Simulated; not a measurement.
# CrFeCoNi: which magnetic order is lowest

Wanted: the moments of CrFeCoNi and the energy of each order that was tried.

Main program and level: unnamed code; PBEsol; plane-wave spin-polarised DFT, collinear, default PAW files, self-consistent single point.

**1. Starting point**

The structure is monoclinic, space group Pm (No. 6). The conventional cell has a = 4.370 Å, b = 4.013 Å, c = 5.040 Å, α = 90.00°, β = 90.37°, γ = 90.00°. Nearest to Cr lie 4 Fe at 2.47 to 2.56 Å and 4 Co at 2.48 to 2.49 Å and 4 Ni at 2.51 to 2.53 Å. Cr has 4 Ni at 2.48 Å and 4 Fe at 2.48 to 2.58 Å and 4 Co at 2.48 to 2.56 Å nearest. Nearest to Fe lie 4 Cr at 2.47 to 2.58 Å and 2 Ni at 2.49 Å and 2 Fe at 2.50 Å and 4 Co at 2.51 to 2.53 Å. Nearest to Fe lie 2 Co at 2.47 Å and 4 Cr at 2.48 to 2.56 Å and 2 Fe at 2.50 Å and 4 Ni at 2.51 to 2.53 Å. Co has 2 Ni at 2.46 Å and 4 Fe at 2.47 to 2.53 Å and 4 Cr at 2.48 to 2.56 Å and 2 Co at 2.50 to 2.54 Å nearest. Co has 4 Ni at 2.47 Å and 4 Cr at 2.49 to 2.51 Å and 2 Co at 2.50 to 2.54 Å and 2 Fe at 2.51 to 2.53 Å nearest. Farther neighbours are not listed.

**2. Run 1 (ferro ++++++++)**

The first start has every moment pointing the same way.

input.yaml

```yaml
crystal:
  lattice:
    - [4.37047, 0.0, 0.0]
    - [0.0, 4.012566, 0.0]
    - [-0.032491, 0.0, 5.040126]
  atoms:
    - { symbol: Cr, position: [0.302737, 0.0, 0.373724], spin: 2.5 }
    - { symbol: Cr, position: [0.629626, 0.5, 0.876125], spin: 2.5 }
    - { symbol: Fe, position: [0.136183, 0.5, 0.618006], spin: 2.8 }
    - { symbol: Fe, position: [0.79351, 0.0, 0.623286], spin: 2.8 }
    - { symbol: Co, position: [0.63743, 0.5, 0.369153], spin: 2.0 }
    - { symbol: Co, position: [0.130749, 0.5, 0.120053], spin: 2.0 }
    - { symbol: Ni, position: [0.802215, 0.0, 0.125789], spin: 1.0 }
    - { symbol: Ni, position: [0.296887, 0.0, 0.87595], spin: 1.0 }
magnetization:
  spin_polarized: true
kpoints:
  mp_grid: { grid: [8, 10, 8] }
hamiltonian:
  xc: pbesol
scf:
  occupations: { method: fermi_dirac, width: 0.05 }
checkpoint:
  write: ground.run
  compress: false
  write_wavefunctions: false
  write_every: 100000
```

Launch:

```
$ dft run input.yaml --threads 4 --pin off --max-ram 8192MiB --backend cpu --events-out ev --progress --plain --runs-dir out
```

Numbers of over 12 decimals in the logs are rounded to 6 here.

The log of the run:

```text
Engine: dft, x86_64-unknown-linux-gnu
Pseudopotentials: kind: paw
Pseudopotential: Cr, paw, valence charge 14, recommended cutoff 420 eV (normal), Cr.paw
Pseudopotential: Fe, paw, valence charge 16, recommended cutoff 420 eV (normal), Fe.paw
Pseudopotential: Co, paw, valence charge 17, recommended cutoff 420 eV (normal), Co.paw
Pseudopotential: Ni, paw, valence charge 18, recommended cutoff 420 eV (normal), Ni.paw
Functional definition: PBEsol
  exchange = pbesol_x
  correlation = pbesol_c
Crystal: 8 atoms, lattice volume = 88.388 Å³
Basis set: ecut = 420 eV, 1715 PW (Γ)
Bands: 88, of which v1, the nominal top of the filled ones, is band 65 counted from 1 (64 counted from 0)
Symmetry: 2 space group operations
Space group: Pm (ITA 6), of the structure as read, at distance tolerance 4.5e-5 Å
Magnetic group: BNS 6.18 (UNI 25), of the structure as read, at distance tolerance 4.5e-5 Å
k-points: 204 of 640 (time reversal used)
Non-local potential: Cr, projectors of the file, l = 0: 3, l = 1: 2, l = 2: 3, l = 3: 1
Non-local potential: Fe, projectors of the file, l = 0: 3, l = 1: 2, l = 2: 3, l = 3: 1
Non-local potential: Co, projectors of the file, l = 0: 3, l = 1: 2, l = 2: 3, l = 3: 1
Non-local potential: Ni, projectors of the file, l = 0: 3, l = 1: 2, l = 2: 3, l = 3: 1
PAW form: soft (Blöchl's): semilocal exchange-correlation on the pseudo side does not see the compensation charge
PAW frozen core: Cr, regenerated for the run's functional, and the local potential with it (the file was generated under x = pbe(κ = 0.804, μ = 0.219515), c = pbe(β = 0.066725))
PAW frozen core: Fe, regenerated for the run's functional, and the local potential with it (the file was generated under x = pbe(κ = 0.804, μ = 0.219515), c = pbe(β = 0.066725))
PAW frozen core: Co, regenerated for the run's functional, and the local potential with it (the file was generated under x = pbe(κ = 0.804, μ = 0.219515), c = pbe(β = 0.066725))
PAW frozen core: Ni, regenerated for the run's functional, and the local potential with it (the file was generated under x = pbe(κ = 0.804, μ = 0.219515), c = pbe(β = 0.066725))
PAW one-centre angular grid: Cr, 590 points (default); XC on 64 Gauss nodes
PAW one-centre angular grid: Fe, 590 points (default); XC on 64 Gauss nodes
PAW one-centre angular grid: Co, 590 points (default); XC on 64 Gauss nodes
PAW one-centre angular grid: Ni, 590 points (default); XC on 64 Gauss nodes
Initial density: superposition of atomic densities (chi_scale 0.1, normalization cell)
Starting moments: Σ|m| = 16.6 μB on 8 of 8 sites
Initial wavefunctions: pseudopotential atomic-orbital guess
Functional: x = pbesol(κ = 0.804, μ = 0.123457), c = pbesol(β = 0.046)
SCF iter   1: F=—  HF=-37398.679365 eV  |F-HF|=—  |Δ(HF+E_count)|=         —  Δρ=2.54e-1 (↑2.54e-1 ↓9.60e-2)  dr2=2.98e1  dr2_m=2.22e1  M=4.051 μB ∫|m|=4.952 μB  β_m=0.30  ethr=3.10e-3  ⟨swp⟩=4.8  Hψ=106578  notcnv=0  defer=577
Mixer restart at iter 1: flushing history
preconditioner: auto → Kerker (q_TF=auto, 2.909 Å⁻¹)  [metal: Δε(μ)=0.001 eV  Ē_g=7.556 eV  σ=0.050 eV  W_gap=0.00  n_scr=34 (ndim 8)  ℏωp=32.1 eV  f_vac=0.000  D(μ)=8.26/eV (n_scr^D=102)]
spin=Collinear: Kerker preconditioning applied to the charge; magnetization (m = ρ↑ − ρ↓) channel mixes plain (no charge-response kernel on spin).
SCF iter   2: F=—  HF=-37390.682432 eV  |F-HF|=—  |Δ(HF+E_count)|=    8.00e0  Δρ=1.53e-1 (↑1.53e-1 ↓8.72e-2)  dr2=1.11e1  dr2_m=1.06e1  M=4.156 μB ∫|m|=5.811 μB  β_m=0.53  ethr=3.10e-3  ⟨swp⟩=3.1  Hψ=66461  notcnv=0  defer=3947
SCF iter   3: F=—  HF=-37392.450226 eV  |F-HF|=—  |Δ(HF+E_count)|=    1.77e0  Δρ=6.36e-2 (↑6.36e-2 ↓6.15e-2)  dr2=2.41e0  dr2_m=2.13e0  M=3.074 μB ∫|m|=7.171 μB  β_m=0.56  ethr=3.10e-3  ⟨swp⟩=3.1  Hψ=70231  notcnv=0  defer=3946
SCF iter   4: F=—  HF=-37392.061359 eV  |F-HF|=—  |Δ(HF+E_count)|=   3.89e-1  Δρ=4.55e-2 (↑3.39e-2 ↓4.55e-2)  dr2=1.89e0  dr2_m=6.86e-1  M=2.719 μB ∫|m|=7.950 μB  β_m=0.62  ethr=1.86e-3  ⟨swp⟩=3.3  Hψ=79356  notcnv=0  defer=3345
SCF iter   5: F=—  HF=-37392.128094 eV  |F-HF|=—  |Δ(HF+E_count)|=   6.67e-2  Δρ=2.76e-2 (↑2.76e-2 ↓2.02e-2)  dr2=6.84e-1  dr2_m=2.27e-1  M=2.483 μB ∫|m|=8.759 μB  β_m=0.61  ethr=1.45e-3  ⟨swp⟩=2.7  Hψ=61268  notcnv=0  defer=3338
SCF iter   6: F=—  HF=-37391.977069 eV  |F-HF|=—  |Δ(HF+E_count)|=   1.51e-1  Δρ=1.60e-2 (↑6.44e-3 ↓1.60e-2)  dr2=2.55e-1  dr2_m=5.89e-2  M=2.361 μB ∫|m|=9.054 μB  β_m=0.69  ethr=5.26e-4  ⟨swp⟩=2.6  Hψ=61800  notcnv=0  defer=3415
SCF iter   7: F=—  HF=-37391.997277 eV  |F-HF|=—  |Δ(HF+E_count)|=   2.02e-2  Δρ=5.13e-3 (↑5.13e-3 ↓4.41e-3)  dr2=5.23e-2  dr2_m=3.10e-3  M=2.454 μB ∫|m|=8.961 μB  β_m=0.69  ethr=1.96e-4  ⟨swp⟩=2.2  Hψ=54419  notcnv=0  defer=3418
SCF iter   8: F=—  HF=-37391.988282 eV  |F-HF|=—  |Δ(HF+E_count)|=   8.99e-3  Δρ=3.07e-3 (↑3.07e-3 ↓2.02e-3)  dr2=1.37e-2  dr2_m=9.30e-4  M=2.481 μB ∫|m|=8.949 μB  β_m=0.58  ethr=4.03e-5  ⟨swp⟩=2.0  Hψ=60278  notcnv=0  defer=3420
SCF iter   9: F=—  HF=-37391.988586 eV  |F-HF|=—  |Δ(HF+E_count)|=   3.04e-4  Δρ=2.14e-3 (↑2.14e-3 ↓1.19e-3)  dr2=2.17e-3  dr2_m=1.71e-3  M=2.467 μB ∫|m|=8.980 μB  β_m=0.79  ethr=1.05e-5  ⟨swp⟩=2.1  Hψ=53590  notcnv=0  defer=3431
[...]
SCF iter  11: F=—  HF=-37391.989505 eV  |F-HF|=—  |Δ(HF+E_count)|=   1.83e-4  Δρ=6.06e-4 (↑5.09e-4 ↓6.06e-4)  dr2=7.82e-4  dr2_m=1.51e-5  M=2.450 μB ∫|m|=9.018 μB  β_m=0.61  ethr=1.67e-6  ⟨swp⟩=2.1  Hψ=55946  notcnv=0  defer=3432
SCF iter  12: F=—  HF=-37391.989420 eV  |F-HF|=—  |Δ(HF+E_count)|=   8.46e-5  Δρ=4.28e-4 (↑2.81e-4 ↓4.28e-4)  dr2=2.10e-4  dr2_m=2.66e-5  M=2.448 μB ∫|m|=9.016 μB  β_m=0.53  ethr=6.02e-7  ⟨swp⟩=2.0  Hψ=59047  notcnv=0  defer=3431
SCF iter  13: F=—  HF=-37391.989404 eV  |F-HF|=—  |Δ(HF+E_count)|=   1.61e-5  Δρ=1.30e-4 (↑8.95e-5 ↓1.30e-4)  dr2=1.33e-5  dr2_m=4.89e-6  M=2.449 μB ∫|m|=9.019 μB  β_m=0.76  ethr=1.62e-7  ⟨swp⟩=2.2  Hψ=47845  notcnv=0  defer=3431
SCF iter  14: F=—  HF=-37391.989406 eV  |F-HF|=—  |Δ(HF+E_count)|=   1.44e-6  Δρ=1.37e-4 (↑5.05e-5 ↓1.37e-4)  dr2=1.85e-5  dr2_m=2.43e-6  M=2.449 μB ∫|m|=9.023 μB  β_m=0.76  ethr=1.02e-8  ⟨swp⟩=2.0  Hψ=47913  notcnv=0  defer=3431
SCF iter  15: F=—  HF=-37391.989407 eV  |F-HF|=—  |Δ(HF+E_count)|=   1.55e-6  Δρ=4.56e-5 (↑2.45e-5 ↓4.56e-5)  dr2=2.78e-6  dr2_m=1.80e-7  M=2.449 μB ∫|m|=9.024 μB  β_m=0.77  ethr=1.02e-8  ⟨swp⟩=2.0  Hψ=51059  notcnv=0  defer=3431
SCF iter  16: F=—  HF=-37391.989407 eV  |F-HF|=—  |Δ(HF+E_count)|=   1.97e-7  Δρ=2.26e-5 (↑2.26e-5 ↓2.14e-5)  dr2=9.87e-7  dr2_m=3.52e-8  M=2.449 μB ∫|m|=9.023 μB  β_m=0.65  ethr=2.14e-9  ⟨swp⟩=2.0  Hψ=60048  notcnv=0  defer=3431
SCF iter  17: F=—  HF=-37391.989407 eV  |F-HF|=—  |Δ(HF+E_count)|=   9.31e-8  Δρ=8.58e-6 (↑8.58e-6 ↓7.82e-6)  dr2=1.27e-7  dr2_m=8.93e-9  M=2.449 μB ∫|m|=9.023 μB  β_m=0.77  ethr=7.60e-10  ⟨swp⟩=2.0  Hψ=45430  notcnv=0  defer=3431
SCF iter  18: F=—  HF=-37391.989407 eV  |F-HF|=—  |Δ(HF+E_count)|=   9.52e-9  Δρ=3.45e-6 (↑3.14e-6 ↓3.45e-6)  dr2=2.81e-8  dr2_m=1.25e-9  M=2.449 μB ∫|m|=9.024 μB  β_m=0.70  ethr=9.74e-11  ⟨swp⟩=2.0  Hψ=50208  notcnv=0  defer=3431
SCF iter  19: F=—  HF=-37391.989407 eV  |F-HF|=—  |Δ(HF+E_count)|=   4.62e-9  Δρ=3.01e-6 (↑2.10e-6 ↓3.01e-6)  dr2=1.88e-8  dr2_m=1.02e-9  M=2.449 μB ∫|m|=9.024 μB  β_m=0.67  ethr=2.16e-11  ⟨swp⟩=2.0  Hψ=47142  notcnv=0  defer=3431
SCF iter  20: F=-37391.989407 eV  HF=-37391.989407 eV  |F-HF|=7.09e-8  |Δ(HF+E_count)|=   3.38e-9  Δρ=6.02e-6 (↑3.89e-6 ↓6.02e-6)  dr2=7.67e-8  dr2_m=1.35e-9  M=2.449 μB ∫|m|=9.023 μB  ethr=1.45e-11  ⟨swp⟩=1.0  Hψ=88061  notcnv=0
SCF 1 converged in 20 iterations: F = -37391.989407 eV  dr2 = 7.67e-8
  greatest PAW one-centre occupation: 1.001 electrons in one spin orbital (limit 2), on the Fe atom at site 3 (counted from 0), in its partial waves of l = 1
SCF converged after 20 iterations
Magnetization: 2.4494 μB (66.2247 up, 63.7753 down)
Absolute magnetization: 9.0242 μB (∫|ρ↑−ρ↓|, with the PAW one-centre terms)
Spin contamination: 2.0024 ħ² per cell (⟨S²⟩ above its minimum at these occupations)
Per-site moments (μB) at R_I (Å): [(-1.403206, 1.017341), (-1.436749, 1.022129), (1.794017, 1.017341), (1.793044, 1.020460), (0.780505, 1.015438), (0.925069, 1.016931), (0.165850, 1.015438), (0.194202, 1.016931)]
Free energy (F): -37391.989407 eV
Harris-Foulkes:  -37391.989407 eV  (|F-HF|=7.09e-8)
Internal energy: -37391.932693 eV  (E = F + TS)
E sigma→0 (E₀):  -37391.961050 eV
Entropy (-TS):   -0.056714 eV (-7.089 meV/atom)
Fermi energy:    18.851248 eV
--- Per-component energies (eV) ---
  E_band       = -1749.262294
  E_kinetic    = 2865.981348
  E_local      = -19162.509690  (includes V_loc(G=0)·N_el)
  E_nonlocal   = 2771.716126
  E_hartree    = 8073.027149
  E_xc         = -999.352438
  E_vxc        = -1290.266169  (∫ρ·V_xc dr)
  E_paw        = -11150.938221  (= ΣΔE_a)
  E_vpaw       = -3080.258355  (= ΣTr[D̂ρ^β])
  E_aug_tail   = 0.003364  (compensation charges beyond the density's cutoff)
  E_ewald      = -19791.310150
  E_core_change = 1.449819  (= ΣΔE_core)
  E_smearing   = -0.056714  (= −TS)
  E_closure    = 0.000000  (closes the sum)
  Σ components = -37391.989407   (vs F -37391.989407, Δ=0.00e0)
```

It took 3.9 min on 4 threads of Intel Xeon Platinum 8259CL at 2.50GHz (Skylake/Cascade Lake), shared host; peak memory 2.5 GiB; 14 min of CPU time.

Reading the cycles: dr2 is the Hartree energy of the density residual (eV), the measure of convergence; HF is the Harris–Foulkes estimate of the energy, which meets the free energy F at convergence.

Site moment by atom:

| atom | site moment (μB) |
| --- | --- |
| Cr1 | -1.40 |
| Cr2 | -1.44 |
| Fe3 | 1.79 |
| Fe4 | 1.79 |
| Co5 | 0.78 |
| Co6 | 0.93 |
| Ni7 | 0.17 |
| Ni8 | 0.19 |

The run ends ferrimagnetic, with moments up to 1.79 μB; some typed moments turned over.

**3. Order 2, typed as antiferro +−−++−+−**

Opposed moments come next; the k mesh has the same density, so that energies compare.

input.yaml, the sections that differ from step 2:

```yaml
crystal:
  lattice:
    - [4.37047, 0.0, 0.0]
    - [0.0, 4.012566, 0.0]
    - [-0.032491, 0.0, 5.040126]
  atoms:
    - { symbol: Cr, position: [0.302737, 0.0, 0.373724], spin: 2.5 }
    - { symbol: Cr, position: [0.629626, 0.5, 0.876125], spin: -2.5 }
    - { symbol: Fe, position: [0.136183, 0.5, 0.618006], spin: -2.8 }
    - { symbol: Fe, position: [0.79351, 0.0, 0.623286], spin: 2.8 }
    - { symbol: Co, position: [0.63743, 0.5, 0.369153], spin: 2.0 }
    - { symbol: Co, position: [0.130749, 0.5, 0.120053], spin: -2.0 }
    - { symbol: Ni, position: [0.802215, 0.0, 0.125789], spin: 1.0 }
    - { symbol: Ni, position: [0.296887, 0.0, 0.87595], spin: -1.0 }
# magnetization, kpoints, hamiltonian, scf, checkpoint: as in step 2
```

The log of the run:

```text
[...]
Crystal: 8 atoms, lattice volume = 88.388 Å³
Basis set: ecut = 420 eV, 1715 PW (Γ)
Bands: 88, of which v1, the nominal top of the filled ones, is band 65 counted from 1 (64 counted from 0)
Symmetry: 2 space group operations
[...]
k-points: 204 of 640 (time reversal used)
[...]
Starting moments: Σ|m| = 16.6 μB on 8 of 8 sites
Starting magnetic order: compensated ferrimagnet; no operation exchanges its spin sublattices
[...]
SCF iter   1: F=—  HF=-37398.494730 eV  |F-HF|=—  |Δ(HF+E_count)|=         —  Δρ=1.85e-1 (↑1.85e-1 ↓1.84e-1)  dr2=2.94e1  dr2_m=1.98e1  M=-0.207 μB ∫|m|=5.060 μB  β_m=0.30  ethr=3.10e-3  ⟨swp⟩=4.0  Hψ=106404  notcnv=0  defer=1746
[...]
SCF iter  26: F=-37391.989407 eV  HF=-37391.989407 eV  |F-HF|=2.41e-8  |Δ(HF+E_count)|=   1.04e-9  Δρ=3.36e-6 (↑3.36e-6 ↓1.82e-6)  dr2=2.52e-8  dr2_m=5.56e-10  M=-2.449 μB ∫|m|=9.023 μB  ethr=1.35e-11  ⟨swp⟩=1.0  Hψ=96727  notcnv=0
SCF 1 converged in 26 iterations: F = -37391.989407 eV  dr2 = 2.52e-8
[...]
WARN: the starting moments were not kept: 4 of 8 ended reversed and 4 kept their direction, counting a site from 0.1 μB. The largest reversed, site 3 (counted from 0, in the order of the report's site_moments_mub), started with +2.8 μB and closes at -1.8e0 μB in its sphere. The starting moments cancel, and the net magnetisation is 2.5e0 μB in size, over 0.1 of its absolute magnetisation of 9.0e0 μB. The SCF closed on [...]
SCF converged after 26 iterations
Magnetization: -2.4494 μB (63.7753 up, 66.2247 down)
Absolute magnetization: 9.0242 μB (∫|ρ↑−ρ↓|, with the PAW one-centre terms)
[...]
Per-site moments (μB) at R_I (Å): [(1.403197, 1.017341), (1.436736, 1.022129), (-1.794025, 1.017341), (-1.793051, 1.020460), (-0.780491, 1.015438), (-0.925069, 1.016931), (-0.165853, 1.015438), (-0.194196, 1.016931)]
Free energy (F): -37391.989407 eV
[...]
Internal energy: -37391.932693 eV  (E = F + TS)
E sigma→0 (E₀):  -37391.961050 eV
Entropy (-TS):   -0.056714 eV (-7.089 meV/atom)
Fermi energy:    18.851241 eV
[...]
```

Elapsed: 4.6 min, on 4 threads; peak memory 2.6 GiB.

Site moment by atom:

| atom | site moment (μB) |
| --- | --- |
| Cr1 | 1.40 |
| Cr2 | 1.44 |
| Fe3 | -1.79 |
| Fe4 | -1.79 |
| Co5 | -0.78 |
| Co6 | -0.93 |
| Ni7 | -0.17 |
| Ni8 | -0.19 |

The run ends ferrimagnetic, with moments up to 1.79 μB; some typed moments turned over.

(Part 1 of 2 ends here.)

[Logs and program files are shortened in this print: banners, set-up blocks, solver, clock and traceback lines can be left out without a mark of their own.]

[Logs are printed without paths, hosts, clocks, repeated set-up lines and the standing remarks that a program may print on its own settings, such as how far it seeks lower states.]

[Hosts, paths, dates, database ids (printed as entryN), source tags and the programs' standing remarks are cut or masked in the printed files.]

[Where a cell is said to come from a database of computed structures, the database is the Materials Project.]
